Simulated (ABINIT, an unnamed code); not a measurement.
Two runs on TlS (I4/mcm).

The database entry behind the starting cell is an old determination (1949), so it need not match the best structure at ambient conditions.

The structure is tetragonal, space group I4/mcm (No. 140). Conventional cell: a = 7.786 Å, b = 7.786 Å, c = 6.800 Å, α = 90.00°, β = 90.00°, γ = 90.00°. Nearest to Tl lie 4 S at 2.60 Å. Nearest to Tl lie 8 S at 3.33 Å and 2 Tl at 3.40 Å. Nearest to S lie 2 Tl at 2.60 Å. Farther neighbours and most contacts between anions are not listed.

```xyz
8
Lattice="-3.8930 3.8930 3.4000 3.8930 -3.8930 3.4000 3.8930 3.8930 -3.4000" Properties=species:S:1:pos:R:3 pbc="T T T"
Tl    0.0000    3.8930    1.7000
Tl    3.8930    0.0000    1.7000
Tl    0.0000    0.0000    1.7000
Tl    0.0000    0.0000    5.1000
S     1.3937    5.2867    0.0000
S     2.4993    1.3937    0.0000
S     2.4993   -1.3937    3.4000
S     1.3937    2.4993    3.4000
```

The cell and positions come from the Crystallography Open Database and are kept as given unless a step says otherwise. Spin-orbit coupling is left out unless a run names it.

The first (ABINIT, G0W0 on LDA, norm-conserving files, 2×2×2 mesh, 304 bands, screening to 141.5 eV, Godby-Needs plasmon pole) moved the gap on the mesh from 0.66 eV to 1.50 eV.

**Question.** What gap does the second give (ABINIT, G0W0 on LDA, norm-conserving files, 2×2×2 mesh, 304 bands, screening to 141.5 eV, von der Linden-Horsch plasmon pole)?

1.53 eV, that is +0.03 eV from the first. These two treatments agree here; that need not hold for other pole counts or grids.

In the G0W0 run levels were corrected at 2 k points alone, so a gap called «on the mesh» is the least over those, and an edge elsewhere would be missed.

A denser mesh or path gives a starting gap of 0.11 eV: the GW mesh misses a band edge, so its gaps are not the fundamental one.

Wall times in the study that this comes from, which may hold more runs than are used here (ABINIT, LDA, TlS, 8 atoms, cutoff 34 Ha), all on 8 MPI ranks of Arm Neoverse V2, shared host:

| run | k-mesh | bands | screening cutoff | frequencies | runs | wall time |
| --- | --- | --- | --- | --- | --- | --- |
| SCF | 4×4×4 | – | – | – | 1 | 1.9 min |
| states at fixed density | 2×2×2 | 735 | – | – | 1 | 16 min |
| screening | 2×2×2 | 304 | 5.2 Ha | plasmon pole | 1 | 2.9 min |
| G0W0 self-energy | 2×2×2 | 304 | 5.2 Ha | plasmon pole | 2 | 26 to 41 s each |

Each time is that of one step. Some steps read the files of earlier runs, which need not all be listed here.

[Paths, hosts, dates, memory and timing lines, banners, echoed tables and standing remarks are left out of the program output.]

[Logs are printed without paths, hosts, clocks, repeated set-up lines and the standing remarks that a program may print on its own settings, such as how far it seeks lower states.]

[Runs of the session that timed out or met a known fault of the program may be left out.]

[Hosts, paths, dates, database ids (printed as entryN), source tags and the programs' standing remarks are cut or masked in the printed files.]

[G0W0 gaps are taken among the corrected bands and points alone; a level outside them can change the order at an edge.]

[Where the unnamed code stands beside ABINIT at settings called matched, ABINIT's density can come from a denser mesh and the files from another edition; pairs whose starting gaps differed by over 0.03 eV were left out, so agreement reads better than it is.]
